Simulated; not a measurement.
# GdCuSi: which magnetic order is lowest

A self-consistent run ends on one state, which hangs on the start. Several orders of GdCuSi are therefore started and their energies compared.

Main program and level: unnamed code; LDA with U = 3.6 eV on Gd f; plane-wave spin-polarised DFT, collinear, default PAW files, self-consistent single point.

This is a report of a sequence of runs, with most program output left out.

In doubt: couplings from runs with rigid moments are approximate, which bears on exchange couplings and what follows from them.

## (1) The structure

Symmetry: P-6m2, No. 187, hexagonal system. Conventional cell: a = 4.085 Å, b = 4.085 Å, c = 4.033 Å, α = 90.00°, β = 90.00°, γ = 120.00°. Nearest to Gd lie 6 Cu at 3.10 Å and 6 Si at 3.10 Å. Nearest to Si lie 3 Cu at 2.36 Å and 6 Gd at 3.10 Å. Nearest to Cu lie 3 Si at 2.36 Å and 6 Gd at 3.10 Å. Farther neighbours are not listed.

## (2) Order 1, typed as ferro +

The first start has every moment pointing the same way.

input.yaml

```yaml
crystal:
  lattice:
    - [4.0846135768, 0.0, 0.0]
    - [-2.0423067884, 3.5373791222, 0.0]
    - [0.0, 0.0, 4.033322]
  atoms:
    - { symbol: Gd, position: [0.66666667, 0.33333333, 0.0], spin: 7.0 }
    - { symbol: Si, position: [0.33333333, 0.66666667, 0.5] }
    - { symbol: Cu, position: [0.0, 0.0, 0.5] }
magnetization:
  spin_polarized: true
kpoints:
  mp_grid: { grid: [12, 12, 12] }
hamiltonian:
  xc: lda
  hubbard: { sites: [{ species: Gd, l: f, u_eff: 3.6 }] }
scf:
  occupations: { method: fermi_dirac, width: 0.15 }
  lower_state_search: "off"
checkpoint:
  write: ground.run
  compress: false
  write_wavefunctions: false
  write_every: 100000
```

The run is started by

```sh
dft run input.yaml --threads 2 --pin off --max-ram 5120MiB --backend cpu --events-out ev --progress --plain --runs-dir out
```

Run time: 55 s. Hardware: 2 threads of Arm Neoverse V2, shared host; peak memory 0.74 GiB.

Site moment by atom:

| atom | site moment (μB) |
| --- | --- |
| Gd1 | 7.11 |
| Si2 | -0.02 |
| Cu3 | 0.01 |

The run ends ferromagnetic, with moments up to 7.11 μB.

## (3) Order 2, typed as antiferro q=(0,1/2,0) +−

Wavevectors q are in fractions of the reciprocal vectors of the first cell as typed.

Now an order with opposed moments, at the same cutoff and smearing.

The cell is doubled to 6 atoms to hold this order.

input.yaml, the sections that differ from step 2:

```yaml
crystal:
  lattice:
    - [4.0846135768, 0.0, 0.0]
    - [-4.0846135768, 7.0747582444, 0.0]
    - [0.0, 0.0, 4.033322]
  atoms:
    - { symbol: Gd, position: [0.66666667, 0.166666665, 0.0], spin: 7.0 }
    - { symbol: Gd, position: [0.66666667, 0.666666665, 0.0], spin: -7.0 }
    - { symbol: Si, position: [0.33333333, 0.333333335, 0.5] }
    - { symbol: Si, position: [0.33333333, 0.833333335, 0.5] }
    - { symbol: Cu, position: [0.0, 0.0, 0.5] }
    - { symbol: Cu, position: [0.0, 0.5, 0.5] }
kpoints:
  mp_grid: { grid: [12, 6, 12] }
output:
  write_density: true
  write_potential: true
  elf: true
  volumetric_format: npy
# magnetization, hamiltonian, scf, checkpoint: as in step 2
```

Wall time 3 min (2 threads); peak memory 1.7 GiB; 5.9 min of CPU time.

Site moment by atom:

| atom | site moment (μB) |
| --- | --- |
| Gd1 | 7.08 |
| Gd2 | -7.08 |
| Si3 | -0.01 |
| Si4 | 0.01 |
| Cu5 | 0.01 |
| Cu6 | -0.01 |

The run ends antiferromagnetic, with moments up to 7.08 μB, 3.46 meV an atom above the first run in free energy.

## (4) Start 3: antiferro q=(0,1/2,1/2) +−

The density is converged from the given moments; the state reached depends on that start.

The cell is doubled to 6 atoms to hold this order.

This run holds the same structure in another cell (c 4.033 → 5.740 Å, α 90.0 → 44.6°, β 90.0 → 110.8°).

input.yaml, the sections that differ from step 3:

```yaml
crystal:
  lattice:
    - [4.0846135768, 0.0, 0.0]
    - [-4.0846135768, 7.0747582444, 0.0]
    - [-2.0423067884, 3.5373791222, 4.033322]
  atoms:
    - { symbol: Gd, position: [0.66666667, 0.166666665, 0.0], spin: 7.0 }
    - { symbol: Gd, position: [0.66666667, 0.666666665, 0.0], spin: -7.0 }
    - { symbol: Si, position: [0.33333333, 0.083333335, 0.5] }
    - { symbol: Si, position: [0.33333333, 0.583333335, 0.5] }
    - { symbol: Cu, position: [0.0, 0.75, 0.5] }
    - { symbol: Cu, position: [0.0, 0.25, 0.5] }
# magnetization, kpoints, hamiltonian, scf, checkpoint: as in step 3
# output: removed
```

Elapsed: 2.5 min, on 2 threads; peak memory 1.6 GiB.

Site moment by atom:

| atom | site moment (μB) |
| --- | --- |
| Gd1 | 7.08 |
| Gd2 | -7.08 |
| Si3 | 0.00 |
| Si4 | 0.00 |
| Cu5 | 0.00 |
| Cu6 | 0.00 |

The run ends antiferromagnetic, with moments up to 7.08 μB, 3.82 meV an atom above the first run in free energy.

## (5) Order 4, typed as antiferro q=(0,0,1/2) +−

The cell is doubled to 6 atoms to hold this order.

This run holds the same structure in another cell (b 8.169 → 4.085 Å, c 5.740 → 8.067 Å, α 44.6 → 90.0°, β 110.8 → 90.0°).

input.yaml, the sections that differ from step 4:

```yaml
crystal:
  lattice:
    - [4.0846135768, 0.0, 0.0]
    - [-2.0423067884, 3.5373791222, 0.0]
    - [0.0, 0.0, 8.066644]
  atoms:
    - { symbol: Gd, position: [0.66666667, 0.33333333, 0.0], spin: 7.0 }
    - { symbol: Gd, position: [0.66666667, 0.33333333, 0.5], spin: -7.0 }
    - { symbol: Si, position: [0.33333333, 0.66666667, 0.25] }
    - { symbol: Si, position: [0.33333333, 0.66666667, 0.75] }
    - { symbol: Cu, position: [0.0, 0.0, 0.25] }
    - { symbol: Cu, position: [0.0, 0.0, 0.75] }
kpoints:
  mp_grid: { grid: [12, 12, 6] }
# magnetization, hamiltonian, scf, checkpoint: as in step 4
```

It took 71 s on 2 threads; peak memory 0.97 GiB; 2.3 min of CPU time.

The run ends antiferromagnetic, with moments up to 7.07 μB, 4.85 meV an atom above the first run in free energy.

## (6) Ranking

Lowest of the starts tried; no proof of the ground state. Ranking, by row:

| typed order | final state | order kept | energy over the lowest (meV an atom) | energy (meV a magnetic atom) | largest moment (μB) | net moment (μB a cell) | atoms |
| --- | --- | --- | --- | --- | --- | --- | --- |
| ferro + | ferromagnetic | yes | 0 | 0 | 7.109 | 7.337 | 3 |
| antiferro q=(0,1/2,0) +- | antiferromagnetic | yes | 3.461 | 10.38 | 7.08 | 0 | 6 |
| antiferro q=(0,1/2,1/2) +- | antiferromagnetic | yes | 3.822 | 11.47 | 7.076 | 0 | 6 |
| antiferro q=(0,0,1/2) +- | antiferromagnetic | yes | 4.847 | 14.54 | 7.071 | 0 | 6 |

## (7) Against a Heisenberg model

Couplings from a run on the lowest state (rigid moments), the nearest shells, then any above a tenth of the largest J:

| pair | distance (Å) | mean J (meV) | range within the shell (meV) |
| --- | --- | --- | --- |
| Gd–Gd | 4.03 | 0.699 | 0 |
| Gd–Gd | 4.08 | 0.481 | 0 |
| Gd–Gd | 5.74 | 0.139 | 0 |
| Gd–Gd | 7.07 | -0.103 | 0 |
| Gd–Gd | 8.07 | -0.0809 | 0 |
| Gd–Gd | 8.14 | 0.189 | 0 |
| Gd–Gd | 8.17 | -0.00587 | 0 |
| Gd–Gd | 9.04 | -0.0351 | 0 |

With E = −Σ J e·e over ordered pairs, summed pair by pair out to 11.48 Å, the orders cost (meV a magnetic atom):

| typed order | self-consistent | from the couplings |
| --- | --- | --- |
| ferro + | 0.0 | 0.0 |
| antiferro q=(0,1/2,0) +- | 10.4 | 8.2 |
| antiferro q=(0,1/2,1/2) +- | 11.5 | 9.2 |
| antiferro q=(0,0,1/2) +- | 14.5 | 11.4 |

## (8) Outcome

| Property | Result |
| --- | --- |
| lowest state found | ferromagnetic (typed ferro +) |
| largest site moment in that state | 7.11 μB |
| net moment a cell in that state | 7.34 μB |
| next state | antiferromagnetic, 10.4 meV a magnetic atom higher |

What this shows: Of the runs that finished, the ferromagnetic state from the start «ferro +» lies lowest, with moments up to 7.11 μB, 10 meV a magnetic atom below the next, an antiferromagnetic state. The moments on Gd change by no more than 1 % between the orders, so they keep their size. The couplings rank the orders as the self-consistent runs do; the largest miss is 3.10 meV, on an order at 14.5 meV. These are free energies at a smearing of 0.15 eV; extrapolated to zero width the step to the next state is 13.4 meV a magnetic atom.

Caveats: Only free energies at a smearing of 0.15 eV are compared; with states at the Fermi level the differences shift at zero width. Only 4 distinct collinear end states were compared; further patterns, canted and longer-period orders are not in the ranking. The cell is a computed entry of a database, at its computed volume; whether it is the phase that this substance takes at low temperature was not checked, so the results belong to this structure alone. The program's own search for lower states was off in the run that this rests on. The 4f shell is half filled, so it carries no orbital moment to first order.

[Logs and program files are shortened in this print: banners, set-up blocks, solver, clock and traceback lines can be left out without a mark of their own.]

[Logs are printed without paths, hosts, clocks, repeated set-up lines and the standing remarks that a program may print on its own settings, such as how far it seeks lower states.]

[Hosts, paths, dates, database ids (printed as entryN), source tags and the programs' standing remarks are cut or masked in the printed files.]

[Where a cell is said to come from a database of computed structures, the database is the Materials Project.]
